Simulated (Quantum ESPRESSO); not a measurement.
# MgNi3C (Pm-3m): phonons by level of theory, part 3 of 4

How much do the vibrations of MgNi3C (Pm-3m) move from one level of theory to another?

Quantum ESPRESSO 7.5; DFT LDA, scalar-relativistic, plane waves, PseudoDojo norm-conserving pseudopotentials.

So far. Step 6 (Zone-centre analysis): The rule also moves an optical mode by 0.3 cm⁻¹. Step 9 (Zone-centre response, PBE, PseudoDojo NC): The acoustic modes at Γ come out as far as 29.8 cm⁻¹ from zero, where they should vanish, a sizeable error of basis and grid.

## Step 10: Zone-centre analysis, PBE, PseudoDojo NC

Level of this step: DFT PBE, scalar-relativistic, plane waves, PseudoDojo norm-conserving pseudopotentials (Quantum ESPRESSO).

Input file dynmat.in:

```
&INPUT
  fildyn = 'g.dyn'
  asr    = 'simple'
  fileig = 'dynmat.eig'
/
```

On the command line:

```
$ dynmat.x -in dynmat.in > dynmat.out
```

The log of the run:

```text
[banners, grids, parts of the stress and lines that vanish by symmetry left out]
[banner, memory and clock lines left out]
Program DYNMAT v.7.5

     Reading Dynamical Matrix from file g.dyn
     ...Force constants read
     ...epsilon and Z* not read (not found on file)
     A direction for q was not specified:TO-LO splitting will be absent

     Polarizability (A^3 units)
     multiply by 1.000000 for Clausius-Mossotti correction
         0.000000    0.000000    0.000000
         0.000000    0.000000    0.000000
         0.000000    0.000000    0.000000

     IR activities are in (D/A)^2/amu units

# mode   [cm-1]    [THz]      IR
    1     -0.00   -0.0000    0.0000
    2     -0.00   -0.0000    0.0000
[...]
14    565.02   16.9388    0.0000
   15    565.02   16.9388    0.0000

[end of the log left out, with the tail of the file of modes that dynmat.x writes under the same name]
```

The job ended after 0.46 s (1 thread of Arm Neoverse V1, shared host).

Numbers from this step:

| Property | Result |
| --- | --- |
| lowest optical zone-centre mode | 142.5 cm⁻¹ |

Unit eigenvectors of the mass-weighted matrix after the sum rule; no LO-TO term. The modes at Γ (shares of kinetic energy by element, %):

```csv
mode,frequency (cm⁻¹),symmetry,Mg %,Ni %,C %
1,0.0,acoustic,11,83,6
2,0.0,acoustic,11,83,6
3,0.0,acoustic,11,83,6
4,142.5,T1u,9,78,14
5,142.5,T1u,9,78,14
6,142.5,T1u,9,78,14
7,171.4,T2u,0,100,0
8,171.4,T2u,0,100,0
9,171.4,T2u,0,100,0
10,276.8,T1u,80,20,0
11,276.8,T1u,80,20,0
12,276.8,T1u,80,20,0
13,565.0,T1u,0,19,81
14,565.0,T1u,0,19,81
15,565.0,T1u,0,19,81
```

Displacements in mode 6 (142.5 cm⁻¹), the largest set to 1:
```
Mg1  0.10 -0.13 -0.57
Ni2 -0.15 -0.10 -0.43
Ni3  0.07  0.21 -0.43
Ni4  0.07 -0.10  0.89
C5  -0.17  0.24  1.00
```

Displacements in mode 15 (565.0 cm⁻¹), the largest set to 1:
```
Mg1  0.00  0.00 -0.01
Ni2  0.00  0.00  0.01
Ni3  0.00  0.00  0.01
Ni4  0.00  0.00 -0.22
C5   0.00  0.00  1.00
```

With PBE and PseudoDojo NC the highest optical mode lies at 565 cm⁻¹, -10.3 % from the first level, in a cell 7.0 % larger.

## Step 11: Check by a frozen phonon, PBE, PseudoDojo NC

The atoms are moved along one mode, by 0.015 Å at most in any Cartesian component, and the restoring forces give its frequency without the response code: a check of the response kernel of this functional.

Input file frozen.in:

```
&CONTROL
  calculation = 'scf'
  prefix      = 'x'
  outdir      = './tmp'
  pseudo_dir  = './pseudo'
  tprnfor     = .true.
/
&SYSTEM
  ibrav       = 1
  celldm(1)   = 7.21777903
  nat         = 5
  ntyp        = 3
  ecutwfc     = 98.0
  occupations = 'smearing'
  smearing    = 'mv'
  degauss     = 0.02
/
&ELECTRONS
  conv_thr         = 1.0d-11
  mixing_beta      = 0.7
  electron_maxstep = 100
/
ATOMIC_SPECIES
 Mg     24.3050  Mg.upf
 Ni     58.6934  Ni.upf
 C      12.0110  C.upf
ATOMIC_POSITIONS crystal
 Mg     0.000000000   0.000000000  -0.000053825
 Ni     0.000000000   0.500000000   0.500044137
 Ni     0.500000000   0.000000000   0.500044137
 Ni     0.500000000   0.500000000  -0.000869678
 C      0.500000000   0.500000000   0.503927232
K_POINTS automatic
 8 8 8 0 0 0
```

On the command line:

```
$ OMP_NUM_THREADS=1 mpirun -n 4 pw.x -nk 4 -in frozen.in > frozen.out
```

The log of the run:

```text
[banners, grids, parts of the stress and lines that vanish by symmetry left out]
[banner, memory and clock lines left out]
Program PWSCF v.7.5

     G-vector sticks info

     bravais-lattice index     =            1
     lattice parameter (alat)  =       7.2178  a.u.
     unit-cell volume          =     376.0198 (a.u.)^3
     number of atoms/cell      =            5
     number of atomic types    =            3
     number of electrons       =        68.00
     number of Kohn-Sham states=           41
     kinetic-energy cutoff     =      98.0000  Ry
     charge density cutoff     =     392.0000  Ry
     scf convergence threshold =      1.0E-11
     mixing beta               =       0.7000
     number of iterations used =            8  plain     mixing
     Exchange-correlation= PBE
                           (   1   4   3   4   0   0   0)

     celldm(1)=   7.217779  celldm(2)=   0.000000  celldm(3)=   0.000000
     celldm(4)=   0.000000  celldm(5)=   0.000000  celldm(6)=   0.000000

     crystal axes: (cart. coord. in units of alat)
               a(1) = (   1.000000   0.000000   0.000000 )
               a(2) = (   0.000000   1.000000   0.000000 )
               a(3) = (   0.000000   0.000000   1.000000 )

     reciprocal axes: (cart. coord. in units 2 pi/alat)
               b(1) = (  1.000000  0.000000  0.000000 )
               b(2) = (  0.000000  1.000000  0.000000 )
               b(3) = (  0.000000  0.000000  1.000000 )

     PseudoPot. # 1 for Mg read from file:
     ./pseudo/Mg.upf
     Pseudo is Norm-conserving, Zval = 10.0
     Using radial grid of 1510 points,  4 beta functions with:
                l(1) =   0
                l(2) =   0
                l(3) =   1
                l(4) =   1

     PseudoPot. # 2 for Ni read from file:
     ./pseudo/Ni.upf
     Pseudo is Norm-conserving + core correction, Zval = 18.0
     Using radial grid of 1372 points,  6 beta functions with:
                l(1) =   0
                l(2) =   0
                l(3) =   1
                l(4) =   1
                l(5) =   2
                l(6) =   2

     PseudoPot. # 3 for C  read from file:
     ./pseudo/C.upf
     Pseudo is Norm-conserving + core correction, Zval =  4.0
     Using radial grid of 1248 points,  4 beta functions with:
                l(1) =   0
                l(2) =   0
                l(3) =   1
                l(4) =   1

     atomic species   valence    mass     pseudopotential
     Mg               10.00    24.30500     Mg( 1.00)
     Ni               18.00    58.69340     Ni( 1.00)
     C                 4.00    12.01100     C ( 1.00)

      8 Sym. Ops. (no inversion) found

   Cartesian axes

     site n.     atom                  positions (alat units)
         1        Mg     tau(   1) = (   0.0000000   0.0000000  -0.0000538  )
         2        Ni     tau(   2) = (   0.0000000   0.5000000   0.5000441  )
         3        Ni     tau(   3) = (   0.5000000   0.0000000   0.5000441  )
         4        Ni     tau(   4) = (   0.5000000   0.5000000  -0.0008697  )
         5        C      tau(   5) = (   0.5000000   0.5000000   0.5039272  )

     number of k points=    75  Marzari-Vanderbilt smearing, width (Ry)=  0.0200
                       cart. coord. in units 2pi/alat
        k(    1) = (   0.0000000   0.0000000   0.0000000), wk =   0.0039062
        k(    2) = (   0.0000000   0.0000000   0.1250000), wk =   0.0078125
        k(    3) = (   0.0000000   0.0000000   0.2500000), wk =   0.0078125
        [... further k-points left out ...]

     Dense  grid:    49317 G-vectors     FFT dimensions: (  45,  45,  45)

     Initial potential from superposition of free atoms

     starting charge      67.9985, renormalised to      68.0000
     Starting wfcs are   39 randomized atomic wfcs +    2 random wfcs

     per-process dynamical memory:   110.4 Mb

     Self-consistent Calculation

     iteration #  1     ecut=    98.00 Ry     beta= 0.70
     Davidson diagonalization with overlap
     ethr =  1.00E-02,  avg # of iterations =  3.0

     Threshold (ethr) on eigenvalues was too large:
     Diagonalizing with lowered threshold

     Davidson diagonalization with overlap
     ethr =  7.88E-04,  avg # of iterations =  1.0

     total energy              =   -1137.36079575 Ry
     estimated scf accuracy    <       0.52250841 Ry

     iteration #  2     ecut=    98.00 Ry     beta= 0.70
     Davidson diagonalization with overlap
     ethr =  7.68E-04,  avg # of iterations =  2.7

     total energy              =   -1137.40048784 Ry
     estimated scf accuracy    <       1.26875013 Ry

     iteration #  3     ecut=    98.00 Ry     beta= 0.70
     Davidson diagonalization with overlap
     ethr =  7.68E-04,  avg # of iterations =  2.2

     total energy              =   -1137.61149153 Ry
     estimated scf accuracy    <       0.09653523 Ry

     iteration #  4     ecut=    98.00 Ry     beta= 0.70
     Davidson diagonalization with overlap
     ethr =  1.42E-04,  avg # of iterations =  2.1

     total energy              =   -1137.62933068 Ry
     estimated scf accuracy    <       0.00222283 Ry

     iteration #  5     ecut=    98.00 Ry     beta= 0.70
     Davidson diagonalization with overlap
     ethr =  3.27E-06,  avg # of iterations =  3.6

     total energy              =   -1137.62793944 Ry
     estimated scf accuracy    <       0.03367533 Ry

     iteration #  6     ecut=    98.00 Ry     beta= 0.70
     Davidson diagonalization with overlap
     ethr =  3.27E-06,  avg # of iterations =  2.2

     total energy              =   -1137.62982166 Ry
     estimated scf accuracy    <       0.00014665 Ry

     iteration #  7     ecut=    98.00 Ry     beta= 0.70
     Davidson diagonalization with overlap
     ethr =  2.16E-07,  avg # of iterations =  1.2

     total energy              =   -1137.62983309 Ry
     estimated scf accuracy    <       0.00000194 Ry

     iteration #  8     ecut=    98.00 Ry     beta= 0.70
     Davidson diagonalization with overlap
     ethr =  2.86E-09,  avg # of iterations =  2.1

     total energy              =   -1137.62983346 Ry
     estimated scf accuracy    <       0.00000007 Ry

     iteration #  9     ecut=    98.00 Ry     beta= 0.70
     Davidson diagonalization with overlap
     ethr =  1.07E-10,  avg # of iterations =  2.2

     total energy              =   -1137.62983347 Ry
     estimated scf accuracy    <          7.3E-09 Ry

     iteration # 10     ecut=    98.00 Ry     beta= 0.70
     Davidson diagonalization with overlap
     ethr =  1.08E-11,  avg # of iterations =  2.0

     total energy              =   -1137.62983347 Ry
     estimated scf accuracy    <          3.5E-10 Ry

     iteration # 11     ecut=    98.00 Ry     beta= 0.70
     Davidson diagonalization with overlap
     ethr =  5.09E-13,  avg # of iterations =  2.1

     total energy              =   -1137.62983347 Ry
     estimated scf accuracy    <          2.3E-11 Ry

     iteration # 12     ecut=    98.00 Ry     beta= 0.70
     Davidson diagonalization with overlap
     ethr =  1.00E-13,  avg # of iterations =  2.0

     End of self-consistent calculation

          k = 0.0000 0.0000 0.0000 (  6187 PWs)   bands (ev):

   -88.6913 -88.6803 -88.6797 -60.5258 -49.4803 -49.4786 -49.4786 -48.8719
   -48.8719 -48.8716 -48.8650 -48.8650 -48.8647 -27.3159 -27.3159 -27.3158
     1.1274   8.3850  11.1737  11.1737  11.2057  11.3072  11.3417  11.3417
    11.6031  11.6035  12.9460  12.9476  13.2413  13.2418  13.2418  13.8634
    13.8634  13.8641  14.1266  17.7389  19.5729  19.5844  19.8327  19.8327
    19.8450

          k = 0.0000 0.0000 0.1250 (  6159 PWs)   bands (ev):

   -88.6909 -88.6807 -88.6797 -60.5258 -49.4801 -49.4785 -49.4785 -48.8719
   -48.8717 -48.8717 -48.8653 -48.8653 -48.8647 -27.3162 -27.3159 -27.3159
     1.2230   8.4313  10.5539  10.8741  10.8741  11.3328  11.5855  11.5855
    11.6411  11.6966  12.9469  13.1422  13.2137  13.2501  13.2501  13.8642
    13.9662  13.9662  14.0750  17.8577  18.8781  19.6453  19.9081  19.9081
    20.9416

     [... levels at further k-points left out ...]

     the Fermi energy is    14.6337 ev

!    total energy              =   -1137.62983347 Ry
     estimated scf accuracy    <          7.1E-12 Ry
     smearing contrib. (-TS)   =      -0.00176048 Ry
     internal energy E=F+TS    =   -1137.62807299 Ry

     The total energy is F=E-TS. E is the sum of the following terms:
     one-electron contribution =    -668.76069760 Ry
     hartree contribution      =     366.34565393 Ry
     xc contribution           =    -148.84089175 Ry
     ewald contribution        =    -686.37213757 Ry

     convergence has been achieved in  12 iterations

     Forces acting on atoms (cartesian axes, Ry/au):

     atom    1 type  1   force =     0.00000000    0.00000000    0.00023407
     atom    2 type  2   force =     0.00000000    0.00000000   -0.00045398
     atom    3 type  2   force =     0.00000000    0.00000000   -0.00045398
     atom    4 type  2   force =     0.00000000    0.00000000    0.00892027
     atom    5 type  3   force =     0.00000000    0.00000000   -0.00824637

     Total force =     0.012167     Total SCF correction =     0.000009

     XML data file, charge density, pseudopotentials, collected wavefunctions
```

The job ended after 87 s (4 MPI ranks; 5.8 min of CPU time).

Read from the output:

* frequency from the forces: 565.7 cm⁻¹
* frequency from linear response: 565 cm⁻¹

The forces give 565.7 cm⁻¹ against 565.0 cm⁻¹ from linear response after the sum rule.

## Step 12: A frozen mode, PBE, PseudoDojo NC

The atoms are moved along one mode, by 0.015 Å at most in any Cartesian component, and the restoring forces give its frequency without the response code: a check of the response kernel of this functional.

frozen.in: that of step 11 with these lines changed.

```diff
@@ -27,7 +27,7 @@
 ATOMIC_POSITIONS crystal
- Mg     0.000000000   0.000000000  -0.000053825
- Ni     0.000000000   0.500000000   0.500044137
- Ni     0.500000000   0.000000000   0.500044137
- Ni     0.500000000   0.500000000  -0.000869678
- C      0.500000000   0.500000000   0.503927232
+ Mg    -0.002231234  -0.001620102   0.000000000
+ Ni     0.003514344   0.498768279   0.500000000
+ Ni     0.498303400   0.002550570   0.500000000
+ Ni     0.498303400   0.498768279   0.000000000
+ C      0.503927232   0.502850772   0.500000000
 K_POINTS automatic
```

The log of the run:

```text
[banners, grids, parts of the stress and lines that vanish by symmetry left out]
[banner, memory and clock lines left out]
Program PWSCF v.7.5

[...]
kinetic-energy cutoff     =      98.0000  Ry
     charge density cutoff     =     392.0000  Ry
     scf convergence threshold =      1.0E-11
[...]
Exchange-correlation= PBE
                           (   1   4   3   4   0   0   0)
[...]
2 Sym. Ops. (no inversion) found
[...]
number of k points=   170  Marzari-Vanderbilt smearing, width (Ry)=  0.0200
[...]
End of self-consistent calculation
[...]
the Fermi energy is    14.6336 ev
!    total energy              =   -1137.62989149 Ry
[...]
convergence has been achieved in  14 iterations
[...]
atom    1 type  1   force =     0.00078572    0.00057156    0.00000000
     atom    2 type  2   force =    -0.00234114    0.00077373    0.00000000
     atom    3 type  2   force =     0.00106461   -0.00169952    0.00000000
     atom    4 type  2   force =     0.00106139    0.00076905    0.00000000
     atom    5 type  3   force =    -0.00057059   -0.00041482    0.00000000
     Total force =     0.003642     Total SCF correction =     0.000004

     XML data file, charge density, pseudopotentials, collected wavefunctions
```

The job ended after 3.7 min (4 MPI ranks).

Numbers from this step:

* frequency from the forces: 145.5 cm⁻¹
* frequency from linear response: 142.5 cm⁻¹

The forces give 145.5 cm⁻¹ against 142.5 cm⁻¹ from linear response after the sum rule and 145.0 cm⁻¹ before it; forces and raw response share the error of the grid, so this doesn't settle which value is nearer the converged one.

## Step 13: Relaxing the cell and atoms, PBEsol, PseudoDojo NC

The potential files change with the level, under the same file names as before.

This step: DFT PBEsol, scalar-relativistic, plane waves, PseudoDojo norm-conserving pseudopotentials (Quantum ESPRESSO 7.5).

Input file relax.in:

```
&CONTROL
  calculation   = 'vc-relax'
  prefix        = 'x'
  outdir        = './tmp'
  pseudo_dir    = './pseudo'
  tprnfor       = .true.
  tstress       = .true.
  forc_conv_thr = 2.0d-05
  etot_conv_thr = 1.0d-07
  nstep         = 40
/
&SYSTEM
  ibrav       = 1
  celldm(1)   = 7.05670379
  nat         = 5
  ntyp        = 3
  ecutwfc     = 118
  occupations = 'smearing'
  smearing    = 'mv'
  degauss     = 0.02
/
&ELECTRONS
  conv_thr         = 1.0d-11
  mixing_beta      = 0.7
  electron_maxstep = 100
/
&IONS
/
&CELL
  press_conv_thr = 0.2
/
ATOMIC_SPECIES
 Mg     24.3050  Mg.upf
 Ni     58.6934  Ni.upf
 C      12.0110  C.upf
ATOMIC_POSITIONS crystal
 Mg     0.000000000   0.000000000   0.000000000
 Ni     0.000000000   0.500000000   0.500000000
 Ni     0.500000000   0.000000000   0.500000000
 Ni     0.500000000   0.500000000   0.000000000
 C      0.500000000   0.500000000   0.500000000
K_POINTS automatic
 6 6 6 0 0 0
```

On the command line:

```
$ OMP_NUM_THREADS=1 mpirun -n 4 pw.x -nk 4 -in relax.in > relax.out
```

The log of the run:

```text
[banners, grids, parts of the stress and lines that vanish by symmetry left out]
[banner, memory and clock lines left out]
Program PWSCF v.7.5

[...]
kinetic-energy cutoff     =     118.0000  Ry
     charge density cutoff     =     472.0000  Ry
     scf convergence threshold =      1.0E-11
[...]
energy convergence thresh.=      1.0E-07
     force convergence thresh. =      2.0E-05
     press convergence thresh. =      2.0E-01
     Exchange-correlation= PBESOL
                           (   1   4  10   8   0   0   0)
[...]
48 Sym. Ops., with inversion, found
[...]
number of k points=    20  Marzari-Vanderbilt smearing, width (Ry)=  0.0200
[...]
End of self-consistent calculation
[...]
the Fermi energy is    15.7820 ev
!    total energy              =   -1136.58497949 Ry
[...]
(   1   4  10   8   0   0   0)
[...]
48 Sym. Ops., with inversion, found
[...]
number of k points=    20  Marzari-Vanderbilt smearing, width (Ry)=  0.0200
[...]
End of self-consistent calculation
[...]
the Fermi energy is    15.1671 ev
!    total energy              =   -1136.58735334 Ry
[...]
convergence has been achieved in  11 iterations
[...]
atom    1 type  1   force =     0.00000000    0.00000000    0.00000000
     atom    2 type  2   force =     0.00000000    0.00000000    0.00000000
     atom    3 type  2   force =     0.00000000    0.00000000    0.00000000
     atom    4 type  2   force =     0.00000000    0.00000000    0.00000000
     atom    5 type  3   force =     0.00000000    0.00000000    0.00000000
     Total force =     0.000000     Total SCF correction =     0.000000
[...]
total   stress  (Ry/bohr**3)                   (kbar)     P=        0.02
[...]
XML data file, charge density, pseudopotentials, collected wavefunctions
```

Wall time 2.2 min (4 MPI ranks); 8.6 min of CPU time.

Relaxation path:

```csv
step,energy less that of the first step (eV),largest force (eV/Å),pressure (GPa),volume (Å³)
1,0.0000,0.0000,6.42,52.07
2,-0.0320,0.0000,-0.28,53.80
3,-0.0321,0.0000,-0.02,53.72
4,-0.0321,0.0000,0.00,53.72
5,-0.0323,0.0000,0.00,53.72
```

```csv
"conventional cell, symmetrised",before,after,change
a (Å),3.734,3.773,+1.0 %
b (Å),3.734,3.773,+1.0 %
c (Å),3.734,3.773,+1.0 %
volume (Å³/atom),10.41,10.74,+3.2 %
```

Final coordinates:

```cif
data_structure
_symmetry_space_group_name_H-M 'P 1'
_symmetry_Int_Tables_number 1
_cell_length_a 3.7732
_cell_length_b 3.7732
_cell_length_c 3.7732
_cell_angle_alpha 90.000
_cell_angle_beta 90.000
_cell_angle_gamma 90.000
_cell_volume 53.72
loop_
_atom_site_label
_atom_site_type_symbol
_atom_site_fract_x
_atom_site_fract_y
_atom_site_fract_z
_atom_site_occupancy
Mg1 Mg 0.00000 0.00000 0.00000 1
Ni2 Ni 0.00000 0.50000 0.50000 1
Ni3 Ni 0.50000 0.00000 0.50000 1
Ni4 Ni 0.50000 0.50000 0.00000 1
C5 C 0.50000 0.50000 0.50000 1
```

This step gave:

* volume per atom: 10.74 Å³
* pressure: 0.002 GPa

The volume changes by +3.2 % from the cell with which this run began.

## Step 14: Self-consistent run for the response, PBEsol, PseudoDojo NC

Input file scf.in:

```
&CONTROL
  calculation = 'scf'
  prefix      = 'x'
  outdir      = './tmp'
  pseudo_dir  = './pseudo'
  tprnfor     = .true.
  tstress     = .true.
/
&SYSTEM
  ibrav       = 1
  celldm(1)   = 7.13032168
  nat         = 5
  ntyp        = 3
  ecutwfc     = 98.0
  occupations = 'smearing'
  smearing    = 'mv'
  degauss     = 0.02
/
&ELECTRONS
  conv_thr         = 1.0d-12
  mixing_beta      = 0.7
  electron_maxstep = 100
/
ATOMIC_SPECIES
 Mg     24.3050  Mg.upf
 Ni     58.6934  Ni.upf
 C      12.0110  C.upf
ATOMIC_POSITIONS crystal
 Mg     0.000000000   0.000000000   0.000000000
 Ni     0.000000000   0.500000000   0.500000000
 Ni     0.500000000   0.000000000   0.500000000
 Ni     0.500000000   0.500000000   0.000000000
 C      0.500000000   0.500000000   0.500000000
K_POINTS automatic
 8 8 8 0 0 0
```

On the command line:

```
$ OMP_NUM_THREADS=1 mpirun -n 4 pw.x -nk 4 -in scf.in > scf.out
```

The log of the run:

```text
[banners, grids, parts of the stress and lines that vanish by symmetry left out]
[banner, memory and clock lines left out]
Program PWSCF v.7.5

[...]
kinetic-energy cutoff     =      98.0000  Ry
     charge density cutoff     =     392.0000  Ry
     scf convergence threshold =      1.0E-12
[...]
Exchange-correlation= PBESOL
                           (   1   4  10   8   0   0   0)
[...]
48 Sym. Ops., with inversion, found
[...]
number of k points=    35  Marzari-Vanderbilt smearing, width (Ry)=  0.0200
[...]
End of self-consistent calculation
[...]
the Fermi energy is    15.1844 ev
!    total energy              =   -1136.58676468 Ry
[...]
convergence has been achieved in  11 iterations
[...]
atom    1 type  1   force =     0.00000000    0.00000000    0.00000000
     atom    2 type  2   force =     0.00000000    0.00000000    0.00000000
     atom    3 type  2   force =     0.00000000    0.00000000    0.00000000
     atom    4 type  2   force =     0.00000000    0.00000000    0.00000000
     atom    5 type  3   force =     0.00000000    0.00000000    0.00000000
     Total force =     0.000000     Total SCF correction =     0.000000
[...]
total   stress  (Ry/bohr**3)                   (kbar)     P=        0.77
[...]
XML data file, charge density, pseudopotentials, collected wavefunctions
```

The job ended after 40 s (4 MPI ranks).

Read from the output:

```
pressure : 0.077 GPa
```

[end of part 3 of 4]

[Host names and launcher messages were left out of these logs when they were recorded.]

[Logs are printed without paths, hosts, clocks, repeated set-up lines and the standing remarks that a program may print on its own settings, such as how far it seeks lower states.]

[Hosts, paths, dates, database ids (printed as entryN), source tags and the programs' standing remarks are cut or masked in the printed files.]
